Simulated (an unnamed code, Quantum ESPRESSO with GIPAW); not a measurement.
## Sr2CaWO6: from the crystal structure to its NMR spectrum

The task is to compute NMR shifts of Sr2CaWO6 site by site and to simulate its spectra.

Program: Quantum ESPRESSO with GIPAW 8.0dev (patched build). Level of theory: DFT, PBEsol, plane-wave PAW (pslibrary 1.0.0 recipes), scalar-relativistic, GIPAW; a patched development version of the program. Results are calculated unless marked as measured.

## (1) The starting structure

The structure is cubic, space group Fm-3m (No. 225). The conventional cell has a = 8.375 Å, b = 8.375 Å, c = 8.375 Å, α = 90.00°, β = 90.00°, γ = 90.00°. Nearest to W lie 6 O at 1.93 Å. Sr has 12 O at 2.97 Å nearest. Ca has 6 O at 2.26 Å nearest. Nearest to O lie 1 W at 1.93 Å and 1 Ca at 2.26 Å and 4 Sr at 2.97 Å. Farther neighbours and most contacts between anions are not listed.

As a file:

```cif
data_structure
_symmetry_space_group_name_H-M 'Fm-3m'
_symmetry_Int_Tables_number 225
_cell_length_a 8.3752
_cell_length_b 8.3752
_cell_length_c 8.3752
_cell_angle_alpha 90.000
_cell_angle_beta 90.000
_cell_angle_gamma 90.000
_cell_volume 587.47
loop_
_atom_site_label
_atom_site_type_symbol
_atom_site_symmetry_multiplicity
_atom_site_Wyckoff_symbol
_atom_site_fract_x
_atom_site_fract_y
_atom_site_fract_z
_atom_site_occupancy
W1 W 4 a 0.00000 0.00000 0.00000 1
Sr1 Sr 8 c 0.25000 0.75000 0.75000 1
Ca1 Ca 4 b 0.50000 0.00000 0.00000 1
O1 O 24 e 0.76990 0.00000 0.00000 1
```

The cell is a computed entry of the Materials Project; it need not be the form that is stable at ambient conditions.

This structure had its atoms relaxed beforehand (DFT, PBEsol, plane-wave PAW, default files (PAW set soft_2), scalar-relativistic, the unnamed code), starting from the database entry, since shieldings follow bond lengths closely.

## (2) Ground state

First the ground state. The response equations take the occupied wavefunctions as exact, so conv_thr is set much tighter than for an energy. No empty states are asked for: the response is solved without them. The mesh has a spacing of 0.22 Å⁻¹ at most. The PAW files were made with ld1.x from the pslibrary 1.0.0 recipes, with GIPAW reconstruction switched on.

Input file scf.in:

```
&control
  calculation = 'scf'
  prefix = 'x'
  outdir = './tmp/'
  pseudo_dir = './'
/
&system
  ibrav = 0
  nat = 10
  ntyp = 4
  ecutwfc = 60
  ecutrho = 480
  nbnd = 40
/
&electrons
  conv_thr = 1.0d-10
  mixing_beta = 0.7
  electron_maxstep = 100
/
ATOMIC_SPECIES
  W 183.840 W.pbesol-spn-kjpaw_psl.1.0.0-gipaw.UPF
  Sr 87.620 Sr.pbesol-spn-kjpaw_psl.1.0.0-gipaw.UPF
  Ca 40.078 Ca.pbesol-spn-kjpaw_psl.1.0.0-gipaw.UPF
  O 15.999 O.pbesol-n-kjpaw_psl.1.0.0-gipaw.UPF
CELL_PARAMETERS angstrom
  0.00000000 4.18760500 4.18760500
  4.18760500 0.00000000 4.18760500
  4.18760500 4.18760500 0.00000000
ATOMIC_POSITIONS crystal
  W 0.00000000 0.00000000 -0.00000000
  Sr 0.25000000 0.25000000 0.25000000
  Sr 0.75000000 0.75000000 0.75000000
  Ca 0.50000000 0.50000000 0.50000000
  O 0.23009546 0.76990454 0.76990454
  O 0.23009546 0.23009546 0.76990454
  O 0.76990454 0.23009546 0.23009546
  O 0.23009546 0.76990454 0.23009546
  O 0.76990454 0.23009546 0.76990454
  O 0.76990454 0.76990454 0.23009546
K_POINTS automatic
  6 6 6 0 0 0
```

Command:

```sh
$ mpirun -np 4 pw.x -nk 4 -in scf.in > scf.out
```

Log:

```text
[...]
as large as its charge; the limit is 4.5
     Functions over the limit replaced by smooth ones with the moment of the charge, as mend_augmentation asks: 2
     This moves results (see INPUT_PW). Waves and levels in the save fit builds from 8.0dev_s219 on
     using ibrav=0 with symmetry is DISCOURAGED, use correct ibrav instead

     bravais-lattice index     =            0
     lattice parameter (alat)  =      11.1913  a.u.
     unit-cell volume          =     991.1143 (a.u.)^3
     number of atoms/cell      =           10
     number of atomic types    =            4
     number of electrons       =        80.00
     number of Kohn-Sham states=           40
     kinetic-energy cutoff     =      60.0000  Ry
     charge density cutoff     =     480.0000  Ry
     scf convergence threshold =      1.0E-10
     mixing beta               =       0.7000
     number of iterations used =            8  plain     mixing
     Exchange-correlation= SLA-PW-PSX-PSC
                           (   1   4  10   8   0   0   0)
[...]
W                14.00   183.84000     W ( 1.00)
     Sr               10.00    87.62000     Sr( 1.00)
     Ca               10.00    40.07800     Ca( 1.00)
     O                 6.00    15.99900     O ( 1.00)

     48 Sym. Ops., with inversion, found
[...]
number of k points=    16
[...]
Dense  grid:   176031 G-vectors     FFT dimensions: (  80,  80,  80)

     Smooth grid:    62079 G-vectors     FFT dimensions: (  60,  60,  60)

     Initial potential from superposition of free atoms

     starting charge      79.9808, renormalised to      80.0000
     Starting wfcs are   61 randomized atomic wfcs

     Self-consistent Calculation

     iteration #  1     ecut=    60.00 Ry     beta= 0.70
     Davidson diagonalization with overlap
     ethr =  1.00E-02,  avg # of iterations =  1.4

     total energy              =   -1640.77227256 Ry
     estimated scf accuracy    <       4.14093232 Ry

     iteration #  2     ecut=    60.00 Ry     beta= 0.70
     Davidson diagonalization with overlap
     ethr =  5.18E-03,  avg # of iterations = 10.1

     total energy              =   -1641.85483986 Ry
     estimated scf accuracy    <      10.82516291 Ry

     iteration #  3     ecut=    60.00 Ry     beta= 0.70
     Davidson diagonalization with overlap
     ethr =  5.18E-03,  avg # of iterations =  8.1

     total energy              =   -1642.96993760 Ry
     estimated scf accuracy    <       0.96433725 Ry

[...]
c_bands:  1 eigenvalues not converged
[...]
total energy              =   -1643.50377092 Ry
[...]
iteration # 45     ecut=    60.00 Ry     beta= 0.70
     Davidson diagonalization with overlap
     ethr =  1.49E-12,  avg # of iterations =  3.5

     total energy              =   -1643.50377092 Ry
     estimated scf accuracy    <          4.2E-10 Ry

     iteration # 46     ecut=    60.00 Ry     beta= 0.70
     Davidson diagonalization with overlap
     ethr =  5.22E-13,  avg # of iterations =  5.9

     End of self-consistent calculation
     [one-electron energies left out]

!    total energy              =   -1643.50377092 Ry
     total all-electron energy =    -47247.439206 Ry
     estimated scf accuracy    <          6.6E-11 Ry

     The total energy is the sum of the following terms:
     one-electron contribution =    -162.46838679 Ry
     hartree contribution      =     125.85150494 Ry
     xc contribution           =    -132.58310995 Ry
     ewald contribution        =    -388.72099650 Ry
     one-center paw contrib.   =   -1085.58278262 Ry

     convergence has been achieved in  46 iterations
[...]
JOB DONE.
```

Wall time 3.1 min (4 MPI ranks of Intel Xeon Platinum 8488C (Sapphire Rapids), shared host); peak memory 1.3 GiB.

It converged in 46 cycles to an estimated accuracy of 7e-11 Ry, on 16 irreducible k-points.

## (3) GIPAW: job nmr

A uniform field breaks periodicity, so gipaw.x applies it as a wave of small q and takes the limit. It solves for the first-order states, builds the induced current and gets the field at each nucleus by Biot–Savart; the PAW spheres add what the smooth waves miss near the nuclei. pawproj makes the reconstruction use the PAW data sets' own projectors.

Input file nmr.in:

```
&inputgipaw
  job = 'nmr'
  prefix = 'x'
  tmp_dir = './tmp/'
  restart_mode = 'from_scratch'
  verbosity = 'low'
  q_gipaw = 0.01
  spline_ps = .true.
  conv_threshold = 1.0d-14
  use_nmr_macroscopic_shape = .false.
  pawproj(1) = .true.
  pawproj(2) = .true.
  pawproj(3) = .true.
  pawproj(4) = .true.
/
```

Command:

```sh
$ mpirun -np 4 gipaw.x -in nmr.in > nmr.out
```

Log:

```text
[banner, memory and clock lines left out]
[a note of our patched build left out]

     Parallelizing q-star over 1 images

     IMPORTANT: XC functional enforced from input :
     Exchange-correlation= PBESOL
                           (   1   4  10   8   0   0   0)
     Any further DFT definition will be discarded
     Please, verify this is what you really want

     In W.pbesol-spn-kjpaw_psl.1.0.0-gipaw.UPF the largest augmentation function (projectors 4 and 5, L = 1) is 9.4 times
     as large as its charge; the limit is 4.5
     Functions over the limit replaced by smooth ones with the moment of the charge, as in the saved run: 2

[...]
projs nearly linearly dependent: l=0  n1,n2= 1, 2  s=  0.99265140
[...]
projs nearly linearly dependent: l=0  n1,n2= 1, 2  s=  0.99168239
[...]
alpha_pv=    148.6719 eV

     spline_ps is .false., expect some extrapolation errors

     q-space interpolation up to    72.00 Rydberg

     GIPAW job: nmr
     NMR macroscopic correction: no
[...]
Computing the magnetic susceptibility     isolve=0    ethr=  0.1000E-13
     Starting from scratch
     k-point #    1 of    16      pool #  1    cpu time:       3.2
[...]
End of magnetic susceptibility calculation

     f-sum rule (1st term):
           -83.4920          0.0000          0.0000
             0.0000        -83.4920          0.0000
             0.0000          0.0000        -83.4920

     f-sum rule (2nd term):
            -1.7580         -0.0000          0.0000
            -0.0000         -1.7580         -0.0000
             0.0000         -0.0000         -1.7580

     f-sum rule (should be   -85.2469):
           -85.2499          0.0000          0.0000
             0.0000        -85.2499          0.0000
             0.0000          0.0000        -85.2499

[... susceptibilities left out ...]
     Contributions to the NMR chemical shifts: -------------------------------

     Macroscopic shape contribution in ppm:                    0.00
             0.0000          0.0000          0.0000
             0.0000          0.0000          0.0000
             0.0000          0.0000          0.0000

     Core contribution in ppm:

     Atom  1  W   pos: (  0.000000  0.000000  0.000000)  core sigma:        9356.58
     Atom  2  Sr  pos: (  0.353553  0.353553  0.353553)  core sigma:        3439.71
     Atom  3  Sr  pos: (  1.060660  1.060660  1.060660)  core sigma:        3439.71
     Atom  4  Ca  pos: (  0.707107  0.707107  0.707107)  core sigma:        1264.01
     Atom  5  O   pos: (  1.088809  0.707107  0.707107)  core sigma:         270.50
     Atom  6  O   pos: (  0.707107  0.707107  0.325404)  core sigma:         270.50
     Atom  7  O   pos: (  0.325404  0.707107  0.707107)  core sigma:         270.50
     Atom  8  O   pos: (  0.707107  0.325404  0.707107)  core sigma:         270.50
     Atom  9  O   pos: (  0.707107  1.088809  0.707107)  core sigma:         270.50
     Atom 10  O   pos: (  0.707107  0.707107  1.088809)  core sigma:         270.50

     Bare contribution in ppm:

     Atom  1  W   pos: (  0.000000  0.000000  0.000000)  bare sigma:         -72.88
[...]
Atom  2  Sr  pos: (  0.353553  0.353553  0.353553)  bare sigma:         114.35
[...]
Atom  3  Sr  pos: (  1.060660  1.060660  1.060660)  bare sigma:         114.35
[...]
Atom  4  Ca  pos: (  0.707107  0.707107  0.707107)  bare sigma:          85.95
[...]
Atom  5  O   pos: (  1.088809  0.707107  0.707107)  bare sigma:         -51.89
[...]
Atom  6  O   pos: (  0.707107  0.707107  0.325404)  bare sigma:         -51.89
[...]
Atom  7  O   pos: (  0.325404  0.707107  0.707107)  bare sigma:         -51.89
[...]
Atom  8  O   pos: (  0.707107  0.325404  0.707107)  bare sigma:         -51.89
[...]
Atom  9  O   pos: (  0.707107  1.088809  0.707107)  bare sigma:         -51.89
[...]
Atom 10  O   pos: (  0.707107  0.707107  1.088809)  bare sigma:         -51.89
[...]
Diamagnetic contribution in ppm:

     Atom  1  W   pos: (  0.000000  0.000000  0.000000)  dia sigma:         -73.74
[...]
Atom  2  Sr  pos: (  0.353553  0.353553  0.353553)  dia sigma:         -26.13
[...]
Atom  3  Sr  pos: (  1.060660  1.060660  1.060660)  dia sigma:         -26.13
[...]
Atom  4  Ca  pos: (  0.707107  0.707107  0.707107)  dia sigma:          -3.38
[...]
Atom  5  O   pos: (  1.088809  0.707107  0.707107)  dia sigma:          17.32
[...]
Atom  6  O   pos: (  0.707107  0.707107  0.325404)  dia sigma:          17.32
[...]
Atom  7  O   pos: (  0.325404  0.707107  0.707107)  dia sigma:          17.32
[...]
Atom  8  O   pos: (  0.707107  0.325404  0.707107)  dia sigma:          17.32
[...]
Atom  9  O   pos: (  0.707107  1.088809  0.707107)  dia sigma:          17.32
[...]
Atom 10  O   pos: (  0.707107  0.707107  1.088809)  dia sigma:          17.32
[...]
Paramagnetic contribution in ppm:

     Atom  1  W   pos: (  0.000000  0.000000  0.000000)  para sigma:      -12888.97
[...]
Atom  2  Sr  pos: (  0.353553  0.353553  0.353553)  para sigma:       -1251.11
[...]
Atom  3  Sr  pos: (  1.060660  1.060660  1.060660)  para sigma:       -1251.11
[...]
Atom  4  Ca  pos: (  0.707107  0.707107  0.707107)  para sigma:        -621.73
[...]
Atom  5  O   pos: (  1.088809  0.707107  0.707107)  para sigma:        -171.62
[...]
Atom  6  O   pos: (  0.707107  0.707107  0.325404)  para sigma:        -171.62
[...]
Atom  7  O   pos: (  0.325404  0.707107  0.707107)  para sigma:        -171.62
[...]
Atom  8  O   pos: (  0.707107  0.325404  0.707107)  para sigma:        -171.62
[...]
Atom  9  O   pos: (  0.707107  1.088809  0.707107)  para sigma:        -171.62
[...]
Atom 10  O   pos: (  0.707107  0.707107  1.088809)  para sigma:        -171.62
[...]
Paramagnetic US occ-occ contribution in ppm:

     Atom  1  W   pos: (  0.000000  0.000000  0.000000)  para_oo sigma:         -46.82
[...]
Atom  2  Sr  pos: (  0.353553  0.353553  0.353553)  para_oo sigma:          -1.35
[...]
Atom  3  Sr  pos: (  1.060660  1.060660  1.060660)  para_oo sigma:          -1.35
[...]
Atom  4  Ca  pos: (  0.707107  0.707107  0.707107)  para_oo sigma:          -3.30
[...]
Atom  5  O   pos: (  1.088809  0.707107  0.707107)  para_oo sigma:           1.87
[...]
Atom  6  O   pos: (  0.707107  0.707107  0.325404)  para_oo sigma:           1.87
[...]
Atom  7  O   pos: (  0.325404  0.707107  0.707107)  para_oo sigma:           1.87
[...]
Atom  8  O   pos: (  0.707107  0.325404  0.707107)  para_oo sigma:           1.87
[...]
Atom  9  O   pos: (  0.707107  1.088809  0.707107)  para_oo sigma:           1.87
[...]
Atom 10  O   pos: (  0.707107  0.707107  1.088809)  para_oo sigma:           1.87
[...]
Paramagnetic US L_R Q_R contribution in ppm:

     Atom  1  W   pos: (  0.000000  0.000000  0.000000)  para_lq sigma:        4296.92
[...]
Atom  2  Sr  pos: (  0.353553  0.353553  0.353553)  para_lq sigma:         805.16
[...]
Atom  3  Sr  pos: (  1.060660  1.060660  1.060660)  para_lq sigma:         805.16
[...]
Atom  4  Ca  pos: (  0.707107  0.707107  0.707107)  para_lq sigma:         264.18
[...]
Atom  5  O   pos: (  1.088809  0.707107  0.707107)  para_lq sigma:        -222.18
[...]
Atom  6  O   pos: (  0.707107  0.707107  0.325404)  para_lq sigma:        -222.18
[...]
Atom  7  O   pos: (  0.325404  0.707107  0.707107)  para_lq sigma:        -222.18
[...]
Atom  8  O   pos: (  0.707107  0.325404  0.707107)  para_lq sigma:        -222.18
[...]
Atom  9  O   pos: (  0.707107  1.088809  0.707107)  para_lq sigma:        -222.18
[...]
Atom 10  O   pos: (  0.707107  0.707107  1.088809)  para_lq sigma:        -222.18
[...]
Total NMR chemical shifts in ppm: ---------------------------------------
     (adopting the Simpson convention for anisotropy and asymmetry)-----------

     Atom  1  W   pos: (  0.000000  0.000000  0.000000)  Total sigma:         571.09
           571.0870         -0.0000         -0.0000
            -0.0000        571.0870         -0.0000
            -0.0000         -0.0000        571.0870

     W       1    anisotropy:     -0.00    eta:    0.0000
[...]
Atom  2  Sr  pos: (  0.353553  0.353553  0.353553)  Total sigma:        3080.63
          3080.6345          0.0000          0.0000
             0.0000       3080.6345          0.0000
             0.0000          0.0000       3080.6345

     Sr      2    anisotropy:      0.00    eta:    0.0000
[...]
Atom  3  Sr  pos: (  1.060660  1.060660  1.060660)  Total sigma:        3080.63
[... its tensor is left out ...]
     Atom  4  Ca  pos: (  0.707107  0.707107  0.707107)  Total sigma:         985.73
           985.7273          0.0000          0.0000
             0.0000        985.7273          0.0000
             0.0000          0.0000        985.7273

     Ca      4    anisotropy:      0.00    eta:    0.0000
[...]
Atom  5  O   pos: (  1.088809  0.707107  0.707107)  Total sigma:        -156.01
           -57.6838         -0.0000          0.0000
            -0.0000       -205.1688          0.0000
             0.0000          0.0000       -205.1688

     O       5    anisotropy:    147.49    eta:    0.0000
[...]
Atom  6  O   pos: (  0.707107  0.707107  0.325404)  Total sigma:        -156.01
[... its tensor is left out ...]
     Atom  7  O   pos: (  0.325404  0.707107  0.707107)  Total sigma:        -156.01
[... its tensor is left out ...]
     Atom  8  O   pos: (  0.707107  0.325404  0.707107)  Total sigma:        -156.01
[... its tensor is left out ...]
     Atom  9  O   pos: (  0.707107  1.088809  0.707107)  Total sigma:        -156.01
[... its tensor is left out ...]
     Atom 10  O   pos: (  0.707107  0.707107  1.088809)  Total sigma:        -156.01
[... its tensor is left out ...]
```

Elapsed: 18 min, on 4 MPI ranks; peak memory 0.83 GiB.

The f-sum rule is met to 0.0030 of 85.2 (0.004 %). Converged shieldings require that this miss be small, but a small miss does not prove them. This build smooths some augmentation functions of the files as it reads them, which, it says, moves results; by how much was not measured here.

From the symmetric part of each tensor, with principal values σ11 ≤ σ22 ≤ σ33: σ_iso is their mean, the span is σ33 − σ11 and the skew 3(σ_iso − σ22)/span. (gipaw.x prints an anisotropy in another convention.)

```
site  atom no.  atoms in cell  σ_iso (ppm)  span (ppm)  skew
   W         1              1          571           0     -
  Sr         2              2         3081           0     -
  Ca         4              1          986           0     -
   O         5              6       -156.0       147.5  1.00
```

The macroscopic shape term is switched off. For a spherical sample the valence susceptibility of this run would add about 5 ppm to every site, a rough estimate, since the susceptibility converges slowly and lacks part of the PAW terms. Differences within the crystal don't depend on it, but shieldings of different compounds can't be compared to better than a few ppm without it.

W, Sr and Ca sit on cubic site symmetry, where the tensor must be isotropic. An axis of order three or more runs through O, so two principal values coincide and the skew is ±1. In this run the largest span is that of O (site symmetry 4mm), with principal values -205.2, -205.2 and -57.7 ppm.

How the isotropic values are made up (ppm). The core part is that of the free atom's core; bare is the current of the smooth valence states; the last two are what the PAW spheres add to the diamagnetic and the paramagnetic current:

```
site    core   bare  reconstruction, dia  reconstruction, para
   W  9356.6  -72.9                -73.7               -8638.9
  Sr  3439.7  114.3                -26.1                -447.3
  Ca  1264.0   86.0                 -3.4                -360.9
   O   270.5  -51.9                 17.3                -391.9
```

(Continued in part 2 of 2.)

[Banner, clock, file and message-heading lines were taken out of the pw.x and gipaw.x logs.]

[Logs are printed without paths, hosts, clocks, repeated set-up lines and the standing remarks that a program may print on its own settings, such as how far it seeks lower states.]

[Hosts, paths, dates, database ids (printed as entryN), source tags and the programs' standing remarks are cut or masked in the printed files.]

[Where no reference line passes its bar on scatter, no shift is given, so a measured shift of this compound may stand uncompared.]
